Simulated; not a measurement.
# Bilayer H-MoWS4: surface electronic structure, part 4 of 4

Aim: the bands that angle-resolved photoemission would see on bilayer H-MoWS4, and the vacuum level. Spin–orbit coupling is left out of the bands unless a step names it.

DFT, PBEsol, plane-wave PAW, default files, scalar-relativistic.

So far, gap on the k-mesh (eV): step 3 (relaxing the atoms) 1.08; step 4 (bands by layer) 1.08.

## (5) A slab without images along the normal

Cutting the Coulomb interaction along the normal removes the images by another route.

Input file input.yaml:

```yaml
crystal:
  lattice:
    - [3.1159313288, 3.0e-10, 0.0]
    - [-1.5579656647, 2.6984756871, 0.0]
    - [0.0, 0.0, 24.6307773745]
  atoms:
    - { symbol: S, position: [0.3333333333, 0.6666666667, 0.6828535959] }
    - { symbol: Mo, position: [0.6666666667, 0.3333333333, 0.6194463207] }
    - { symbol: S, position: [0.3333333333, 0.6666666667, 0.556064295] }
    - { symbol: S, position: [0.6666666667, 0.3333333333, 0.4446783409] }
    - { symbol: W, position: [0.3333333333, 0.6666666667, 0.3808305893] }
    - { symbol: S, position: [0.6666666667, 0.3333333333, 0.3169629023] }
  periodic: [true, true, false]
kpoints:
  mp_grid: { grid: [12, 12, 1] }
scf:
  occupations: { method: fermi_dirac, width: 0.02 }
  n_extra_bands: 8
hamiltonian:
  xc: pbesol
  pseudopotentials: { kind: paw }
output:
  forces: true
  write_potential: true
  volumetric_format: []
  dos:
    projected: true
    de: 0.05
    e_range: [-30, 12]
    method: { smearing: { sigma: 0.12, scheme: gaussian } }
```

Started as:

```sh
dft run input.yaml --threads 2 --pin off --max-ram 4096MiB --backend cpu --events-out ev --progress --plain --runs-dir out
```

Numbers of over 12 decimals in the logs are rounded to 6 here.

The program printed:

```text
Warning: crystal.periodic: the lattice vector that does not repeat stood 0.000° off the slab's normal, 24.631 Å along it as the deck builds it. The run solves the slab on a vector along the normal, 41.824 Å long, with every atom where it was (on the deck's vector they left 15.62 Å outside them, and the widest stretch free of ions among them is 2.74 Å). A fractional position that the run reports is one of the run's ce [...]
crystal.periodic: the lattice vector that does not repeat stood 0.000° off the slab's normal, 24.631 Å along it as the deck builds it. The run solves the slab on a vector along the normal, 41.824 Å long, with every atom where it was (on the deck's vector they left 15.62 Å outside them, and the widest stretch free of ions among them is 2.74 Å). A fractional position that the run reports is one of the run's cell, which [...]
[...]
Crystal: 6 atoms, lattice volume = 351.670 Å³
Basis set: ecut = 420 eV, 6811 PW (Γ), exchange–correlation on 48×48×576 points (8 copies of the dense FFT grid, shifted against one another)
Bands: 34, of which v1, the nominal top of the filled ones, is band 26 counted from 1 (25 counted from 0)
Symmetry: 6 space group operations
[...]
k-points: 19 of 144 (time reversal used)
[...]
SCF iter   1: F=—  HF=-18699.177077 eV  |F-HF|=—  |Δ(HF+E_count)|=         —  Δρ=4.44e-3  dr2=1.40e-1  ethr=1.77e-3  ⟨swp⟩=17.2  Hψ=5402  notcnv=0  defer=1
[...]
SCF iter  11: F=-18699.171753 eV  HF=-18699.171753 eV  |F-HF|=3.63e-9  |Δ(HF+E_count)|=   8.98e-8  Δρ=1.08e-6  dr2=6.67e-9  ethr=1.92e-10  ⟨swp⟩=26.2  Hψ=7529  notcnv=0
SCF 1 converged in 11 iterations: F = -18699.171753 eV  dr2 = 6.67e-9
[...]
WARN: The output density's exchange-correlation potential varies sharply where the density is thin. Do not read a vacuum level from v_tot or v_xc, or from such a field of the output density. On a cell that repeats whose density bears no net charge and no dipole along the vacuum's axis use v_es (v_loc + v_h of the components); under efield.dipole_correction with no amplitude use v_es + v_field, which holds any externa [...]
SCF converged after 11 iterations
Free energy (F): -18699.171753 eV
[...]
Internal energy: -18699.171753 eV  (E = F + TS)
E sigma→0 (E₀):  -18699.171753 eV
Fermi energy:    -4.715088 eV
[...]
--- Forces (eV/Å), atoms counted from 1 ---
  atom   1  S      0.00000000    -0.00000000     0.10115608
  atom   2  Mo     0.00000000    -0.00000000     0.09832448
  atom   3  S      0.00000000    -0.00000000     0.01507465
  atom   4  S     -0.00000000     0.00000000    -0.01605889
  atom   5  W     -0.00000000     0.00000000    -0.10015552
  atom   6  S     -0.00000000     0.00000000    -0.09834406
  max |Σ_I F_I| component: 3.26e-6 eV/Å
--- Band table (eV; the first three rows and the last of 19) ---
  k-point 0: bands = [... 22 lower, -7.2494, -7.2494, -6.2343, -5.2353, -2.9894, -2.9894, -2.7666, -2.7666, ... 4 higher]
  k-point 1: bands = [... 22 lower, -7.2177, -6.8605, -6.2390, -5.4306, -3.1163, -2.9893, -2.9079, -2.8140, ... 4 higher]
  k-point 2: bands = [... 22 lower, -7.2843, -6.8240, -6.3630, -6.0254, -3.5436, -3.2653, -3.1875, -3.0458, ... 4 higher]
  k-point 18: bands = [... 22 lower, -8.0943, -8.0908, -5.9704, -5.7279, -4.0252, -3.6707, -3.2094, -2.2852, ... 4 higher]
```

Run time: 1.9 min. Hardware: 2 threads of Arm Neoverse N1, shared host; peak memory 0.62 GiB.

Numbers from this step:

* Fermi energy: -4.715 eV

The DOS has structure finer than the step of the table below, so its rows give means over 0.5 eV, whole bins alone (the curve runs from -17.4 to 2.35 eV). Peaks (eV: height): total -12.95: 8.34, -3.85: 7.79, -2.65: 7.69, 2.25: 8.46; S 3p -5.95: 3.46, -4.55: 3.75, -3.85: 4.78, -2.55: 4.97; Mo 4d -3.85: 1.56, -2.65: 1.16, -1.45: 1.85, 2.15: 2.84; W 5d -6.45: 1.04, -3.85: 1.09, -2.65: 1.18, -1.35: 1.62; S 3s -12.95: 6.58.

* holds the states left over by the projection beside any projected weight of its own, shared among the starred shells. The DOS by E, zero at the valence-band maximum; means over each step; 7 of 9 lines; values in states/eV/cell:

| E (eV) | total | S 3p | Mo 4d | W 5d | S 3s | Mo 5p* | W 6p* |
| --- | --- | --- | --- | --- | --- | --- | --- |
| -16.5 | 0 | 0 | 0 | 0 | 0 | 0 | 0 |
| -16.0 | 0.00138 | 2.8e-5 | 0 | 0 | 7.6e-4 | 0 | 3.9e-7 |
| -15.5 | 0.257 | 0.00726 | 1.9e-4 | 9.0e-4 | 0.145 | 5.0e-5 | 5.2e-4 |
| -15.0 | 0.704 | 0.0271 | 0.00184 | 0.00552 | 0.410 | 7.9e-4 | 0.00267 |
| -14.5 | 1.01 | 0.0501 | 0.00823 | 0.0138 | 0.629 | 0.00389 | 0.00464 |
| -14.0 | 1.63 | 0.0830 | 0.0252 | 0.0423 | 1.19 | 0.00873 | 0.0108 |
| -13.5 | 3.87 | 0.167 | 0.121 | 0.222 | 3.09 | 0.0232 | 0.0255 |
| -13.0 | 7.16 | 0.187 | 0.531 | 0.587 | 5.66 | 0.0359 | 0.0254 |
| -12.5 | 1.36 | 0.0217 | 0.199 | 0.0426 | 1.08 | 0.00825 | 0.00116 |
| -12.0 | 1.3e-5 | 0 | 0 | 0 | 1.1e-5 | 0 | 0 |
| -11.5 | 0 | 0 | 0 | 0 | 0 | 0 | 0 |
| -11.0 | 0 | 0 | 0 | 0 | 0 | 0 | 0 |
| -10.5 | 0 | 0 | 0 | 0 | 0 | 0 | 0 |
| -10.0 | 0 | 0 | 0 | 0 | 0 | 0 | 0 |
| -9.5 | 0 | 0 | 0 | 0 | 0 | 0 | 0 |
| -9.0 | 0 | 0 | 0 | 0 | 0 | 0 | 0 |
| -8.5 | 0 | 0 | 0 | 0 | 0 | 0 | 0 |
| -8.0 | 0 | 0 | 0 | 0 | 0 | 0 | 0 |
| -7.5 | 0.223 | 0.137 | 0.00701 | 0.0428 | 0.0136 | 0.00140 | 0.00184 |
| -7.0 | 1.47 | 0.920 | 0.0557 | 0.284 | 0.0688 | 0.00984 | 0.0138 |
| -6.5 | 4.16 | 2.55 | 0.510 | 0.736 | 0.102 | 0.0320 | 0.0353 |
| -6.0 | 4.84 | 3.00 | 0.975 | 0.541 | 0.130 | 0.0434 | 0.0353 |
| -5.5 | 2.56 | 1.67 | 0.345 | 0.330 | 0.117 | 0.0217 | 0.0233 |
| -5.0 | 4.14 | 2.46 | 0.435 | 0.726 | 0.297 | 0.0397 | 0.0475 |
| -4.5 | 5.20 | 3.14 | 0.875 | 0.604 | 0.336 | 0.0594 | 0.0492 |
| -4.0 | 5.77 | 3.52 | 1.07 | 0.890 | 0.152 | 0.0533 | 0.0509 |
| -3.5 | 3.61 | 2.10 | 0.698 | 0.639 | 0.0694 | 0.0378 | 0.0395 |
| -3.0 | 4.29 | 2.54 | 0.802 | 0.705 | 0.129 | 0.0480 | 0.0450 |
| -2.5 | 6.53 | 4.48 | 0.880 | 0.797 | 0.188 | 0.0740 | 0.0749 |
| -2.0 | 4.15 | 3.13 | 0.420 | 0.395 | 0.0751 | 0.0563 | 0.0535 |
| -1.5 | 5.28 | 2.47 | 1.38 | 1.17 | 0.0836 | 0.0708 | 0.0663 |
| -1.0 | 3.08 | 1.00 | 0.977 | 0.954 | 0.0372 | 0.0390 | 0.0386 |
| -0.5 | 0.560 | 0.178 | 0.117 | 0.234 | 0.0172 | 0.00522 | 0.00526 |
| 0.0 | 0.145 | 0.0647 | 0.0286 | 0.0404 | 0.00845 | 0.00134 | 0.00132 |
| 0.5 | 2.5e-4 | 1.1e-4 | 6.5e-5 | 5.8e-5 | 1.1e-5 | 4.2e-6 | 4.1e-6 |
| 1.0 | 0.593 | 0.212 | 0.239 | 0.0923 | 0.0135 | 0.0153 | 0.0151 |
| 1.5 | 3.33 | 1.04 | 1.66 | 0.414 | 0.0518 | 0.0659 | 0.0646 |
| 2.0 | 7.07 | 2.37 | 2.67 | 1.49 | 0.130 | 0.157 | 0.156 |

This run's widths, added to any smearing of the DOS itself: Gaussian 0.1 eV, Lorentzian 0.2 eV plus 0.08 an eV of depth. Table of intensity by binding energy, zero at the valence-band maximum; values in % of the maximum within 13 eV:

| binding energy (eV) | 21.2 eV | 60 eV | 1486.7 eV | 2984.3 eV | 8047.8 eV |
| --- | --- | --- | --- | --- | --- |
| -1 | 2.34 | 2.54 | 2.48 | 2.04 | 1.47 |
| 0 | 7.73 | 7.76 | 8.14 | 6.91 | 4.86 |
| 1 | 67.1 | 65.1 | 67.5 | 56.5 | 37.9 |
| 2 | 72.3 | 75.9 | 60.9 | 45.3 | 28.9 |
| 3 | 77.1 | 79.4 | 70.5 | 55.0 | 36.2 |
| 4 | 85.9 | 90.7 | 78.8 | 61.3 | 40.7 |
| 5 | 61.0 | 64.5 | 62.2 | 51.3 | 38.0 |
| 6 | 63.0 | 66.7 | 57.0 | 43.9 | 30.1 |
| 7 | 24.7 | 24.6 | 26.5 | 23.0 | 18.0 |
| 8 | 5.66 | 6.79 | 7.54 | 6.65 | 5.50 |
| 9 | 2.49 | 4.37 | 5.33 | 4.91 | 4.41 |
| 10 | 1.47 | 4.71 | 6.42 | 6.17 | 5.89 |
| 11 | 0.988 | 7.82 | 11.4 | 11.2 | 11.1 |
| 12 | - | 22.5 | 33.3 | 32.9 | 32.6 |
| 13 | - | 63.9 | 100 | 100 | 100 |
| 14 | - | 33.8 | 57.3 | 58.4 | 60.8 |
| 15 | - | 13.6 | 24.1 | 25.0 | 27.2 |
| 16 | - | 5.44 | 9.60 | 9.92 | 10.7 |
| 17 | - | 2.80 | 4.66 | 4.75 | 5.00 |

The planar mean, electrostatic potential oscillates, so the rows of the table below give means over windows of 1.96 Å about each position, cut where the curve ends. Its maxima inside the range that stand out by 2 % of the span (Å: eV): 8.4: -7.42, 10.3: -7.40, 12.3: 3.91, 14.4: -7.17, 16.1: -7.18. Its minima: 8.0: -9.03, 9.4: -18.7, 10.7: -9.04, 13.8: -8.99, 15.2: -19.9, 16.7: -8.98.

From the valence-band maximum. The planar mean, electrostatic potential by z; means over each step:

| z (Å) | planar mean, electrostatic potential (eV) |
| --- | --- |
| 0.98 | 5.21 |
| 2.94 | 5.21 |
| 4.90 | 5.19 |
| 6.86 | 0.0210 |
| 8.82 | -12.6 |
| 10.78 | -7.59 |
| 12.74 | -0.556 |
| 14.70 | -12.8 |
| 16.66 | -7.35 |
| 18.62 | 4.59 |
| 20.58 | 5.26 |
| 22.54 | 5.26 |
| 24.50 | 5.26 |
| 26.46 | 5.26 |
| 28.42 | 5.26 |
| 30.38 | 5.26 |
| 32.34 | 5.26 |
| 34.30 | 5.21 |
| 36.26 | 5.21 |
| 38.22 | 5.21 |
| 40.18 | 5.21 |

Spectra as before, but with a recipe of its own (widths, and in some runs the light), which changes peak heights and what is resolved: Gaussian 0.1 eV, Lorentzian 0.2 eV plus 0.08 times the binding energy, linear light, analyser at 10°, emission 30° from the normal, Fermi edge at 77 K; some photon energies differ too.

Side by side:

| quantity | this run | base run | difference |
| --- | --- | --- | --- |
| ionisation potential, upper face (eV) | 5.2614 | 5.261 | 4.0e-4 |
| upper vacuum level less the lowest empty level (Kohn–Sham affinity) (eV) | 4.1851 | 4.1846 | 5.0e-4 |
| gap on the k-mesh (eV) | 1.0764 | 1.0764 | 8.7e-6 |

The ionisation potential, upper vacuum level less the lowest empty level (Kohn–Sham affinity) and gap on the k-mesh move by 0.00 eV at most against the base run, and the converged energy is the same to the last digits.

## (6) Constant-energy maps

Analysers record intensity over the zone at fixed energy, so the same weights are taken on a square grid of wave vectors.

input.yaml: that of step 5 with these lines changed.

```diff
@@ -12,3 +12,2 @@
     - { symbol: S, position: [0.6666666667, 0.3333333333, 0.3169629023] }
-  periodic: [true, true, false]
 kpoints:
@@ -25,6 +24,21 @@
   volumetric_format: []
-  dos:
-    projected: true
-    de: 0.05
-    e_range: [-30, 12]
-    method: { smearing: { sigma: 0.12, scheme: gaussian } }
+  eigenstates:
+    kpoints:
+      - [0.2992709, -0.2564847, 0.0]
+      - [0.3693438, -0.2915211, 0.0]
+      - [0.4394167, -0.3265576, 0.0]
+      - [-0.4905104, -0.361594, 0.0]
+      - [-0.4204375, -0.3966305, 0.0]
+      - [-0.3503646, -0.4316669, 0.0]
+      # [... 114 more points ...]
+      - [-0.0700729, 0.0350365, 0.0]
+      - [0.0, 0.0, 0.0]
+    e_range: [-3.0, 1.5]
+    unfold:
+      supercell_matrix: [[1, 0, 0], [0, 1, 0], [0, 0, 1]]
+      layers:
+        axis: 3
+        edges: [0.142099, 0.39902, 0.452738, 0.547262, 0.60098, 0.857901]
+efield:
+  axis: 3
+  dipole_correction: true
```

The program printed:

```text
[...]
Crystal: 6 atoms, lattice volume = 207.102 Å³
Basis set: ecut = 420 eV, 4031 PW (Γ), exchange–correlation on 48×48×360 points (8 copies of the dense FFT grid, shifted against one another)
Bands: 34, of which v1, the nominal top of the filled ones, is band 26 counted from 1 (25 counted from 0)
Symmetry: 6 space group operations
[...]
k-points: 19 of 144 (time reversal used)
[...]
SCF iter   1: F=—  HF=-18699.181028 eV  |F-HF|=—  |Δ(HF+E_count)|=         —  Δρ=5.77e-3  dr2=1.40e-1  ethr=1.77e-3  p=-0.006 e·Å  D=-5.38e-3 V/Å  ΔV_dip=0.13 eV  dr2_dipole=2.10e-4  V_vac-E_F(+/−)=4.88/4.75 eV  ⟨swp⟩=11.5  Hψ=3924  notcnv=0
[...]
SCF iter  11: F=-18699.171757 eV  HF=-18699.171757 eV  |F-HF|=2.68e-9  |Δ(HF+E_count)|=   1.03e-7  Δρ=4.56e-6  dr2=3.70e-8  ethr=1.92e-10  p=-0.002 e·Å  D=-2.12e-3 V/Å  ΔV_dip=0.05 eV  dr2_dipole=1.20e-9  V_vac-E_F(+/−)=4.74/4.69 eV  ⟨swp⟩=18.5  Hψ=5802  notcnv=0
SCF 1 converged in 11 iterations: F = -18699.171757 eV  dr2 = 3.70e-8
[...]
SCF converged after 11 iterations
Free energy (F): -18699.171757 eV
[...]
Internal energy: -18699.171757 eV  (E = F + TS)
E sigma→0 (E₀):  -18699.171757 eV
Fermi energy:    3.729801 eV
Dipole field:    D = -0.002162 V/Å  (p = -0.002474 e·Å, saw-weighted, corrected)
Work function:   Φ+ = 4.7414 eV   Φ− = 4.6882 eV
[...]
--- Forces (eV/Å), atoms counted from 1 ---
  atom   1  S     -0.00000000     0.00000000     0.10115213
  atom   2  Mo    -0.00000000     0.00000000     0.09835336
  atom   3  S     -0.00000000     0.00000000     0.01504046
  atom   4  S      0.00000000    -0.00000000    -0.01608387
  atom   5  W     -0.00000000     0.00000000    -0.10017839
  atom   6  S      0.00000000    -0.00000000    -0.09830280
  max |Σ_I F_I| component: 1.91e-5 eV/Å
--- Band table (eV; the first three rows and the last of 19) ---
  k-point 0: bands = [... 22 lower, 1.1956, 1.1956, 2.2106, 3.2095, 5.4555, 5.4555, 5.6783, 5.6783, ... 4 higher]
  k-point 1: bands = [... 22 lower, 1.2272, 1.5843, 2.2058, 3.0143, 5.3286, 5.4555, 5.5370, 5.6309, ... 4 higher]
  k-point 2: bands = [... 22 lower, 1.1606, 1.6209, 2.0819, 2.4195, 4.9013, 5.1795, 5.2573, 5.3991, ... 4 higher]
  k-point 18: bands = [... 22 lower, 0.3506, 0.3541, 2.4745, 2.7170, 4.4196, 4.7742, 5.2355, 6.1597, ... 4 higher]
```

Elapsed: 5.5 min, on 2 threads; peak memory 0.71 GiB.

This step gave:

```
Fermi energy : 3.730 eV
```

A(k, E = -0.30 eV), top over kx and ky. Zero: valence-band maximum; centre [0, 0, 0]; axes [1, 0, 0], [0, 1, 0].

Ten even steps from '_' (0.024 eV⁻¹) to '@' (0.322 eV⁻¹):
```
__________________________________________
________..::..______________..::..________
________..==::..__________..::==..________
________......______________......________
__________________________________________
__________________________________________
__________________________________________
__________________________________________
__________________::**::__________________
..::____________::@@--@@::____________::..
----____________##--..--##____________----
..::____________::@@--@@::____________::..
__________________::**::__________________
__________________________________________
__________________________________________
__________________________________________
__________________________________________
________......______________......________
________..==::..__________..::==..________
________..::..______________..::..________
__________________________________________
```
Columns: kx (Å⁻¹) from -1.41 to 1.41; rows upwards: ky (Å⁻¹) from -1.41 to 1.41.

A(k, E = -0.80 eV), top over kx and ky. Zero: valence-band maximum; centre [0, 0, 0]; axes [1, 0, 0], [0, 1, 0].

Ten even steps from '_' (0.04 eV⁻¹) to '@' (2.66 eV⁻¹):
```
________----__________________----________
________--@@++::__________::++@@--________
________--##@@==..______..==@@##--________
________====--______________--====________
________....__________________....________
__________________________________________
__________________________________________
__________________________________________
__::..__________::______::__________..::__
==**--______________________________--**==
%%@@--________..__________..________--@@%%
==**--______________________________--**==
__::..__________::______::__________..::__
__________________________________________
__________________________________________
__________________________________________
________....__________________....________
________====--______________--====________
________--##@@==..______..==@@##--________
________--@@++::__________::++@@--________
________----__________________----________
```
Columns: kx (Å⁻¹) from -1.41 to 1.41; rows upwards: ky (Å⁻¹) from -1.41 to 1.41.

Levels are drawn here with a half width of 0.08 eV, so heights of A(k,E) don't compare between steps with other widths.

In the map at -0.30 eV the intensity peaks 0.20 Å⁻¹ from the map's centre (the map runs past the first zone), and 8 % of the points pass 30 % of that peak; the grid step of 0.14 Å⁻¹ is coarse against sharp contours.

## (7) Summary of results

| Quantity | Value |
| --- | --- |
| ionisation potential | 5.26 eV (upper face; lower face 5.21 eV) |
| electron affinity (Kohn–Sham) | 4.18 eV (slab's lowest empty level against the upper vacuum) |

The valence top of bilayer H-MoWS4 lies 5.26 eV (upper face; lower face 5.21 eV) below the vacuum and the lowest empty level 4.18 eV below the vacuum of the upper face. The gap on the path is indirect, from Γ to a point between K and Γ. At 21.2 eV the valence spectrum has its highest listed peaks within 10.8 eV at 1.4 eV (Mo 4d), 2.6 eV (mixed, Mo 4d leading), 3.9 eV (mixed, Mo 4d leading) and 6.1 eV (mixed, Mo 4d leading). At 1486.7 eV the valence spectrum has its highest listed peaks within 13 eV at 1.4 eV (mixed, W 5d leading), 2.6 eV (mixed, W 5d leading), 3.9 eV (mixed, W 5d leading) and 6.1 eV (mixed, Mo 4d leading), and the deeper S 3s line at 13.0 eV is higher still. The shell named is the one with most of the intensity, cross sections included, not always the one with most states there. In the main run, from 1486.7 eV towards hard X-rays the S 3s share grows by 15 points, as its cross section falls more slowly with photon energy than those of the shells it gains on. With Coulomb interaction cut along the normal, the ionisation potential stays within 0.02 eV. The structure comes from a computed Materials Project entry, not from a measurement. Spin–orbit coupling is left out, which matters for the heavy atoms here. The affinity uses the Kohn–Sham gap, which is too small, so the true affinity is lower and the true ionisation potential usually higher.

[Logs are printed without paths, hosts, clocks, repeated set-up lines and the standing remarks that a program may print on its own settings, such as how far it seeks lower states.]

[Hosts, paths, dates, database ids (printed as entryN), source tags and the programs' standing remarks are cut or masked in the printed files.]

[Maps of the electrostatic potential energy from the program leave out the sawtooth potential of an applied field or a dipole correction, so their vacuum need not be flat; work functions include it.]
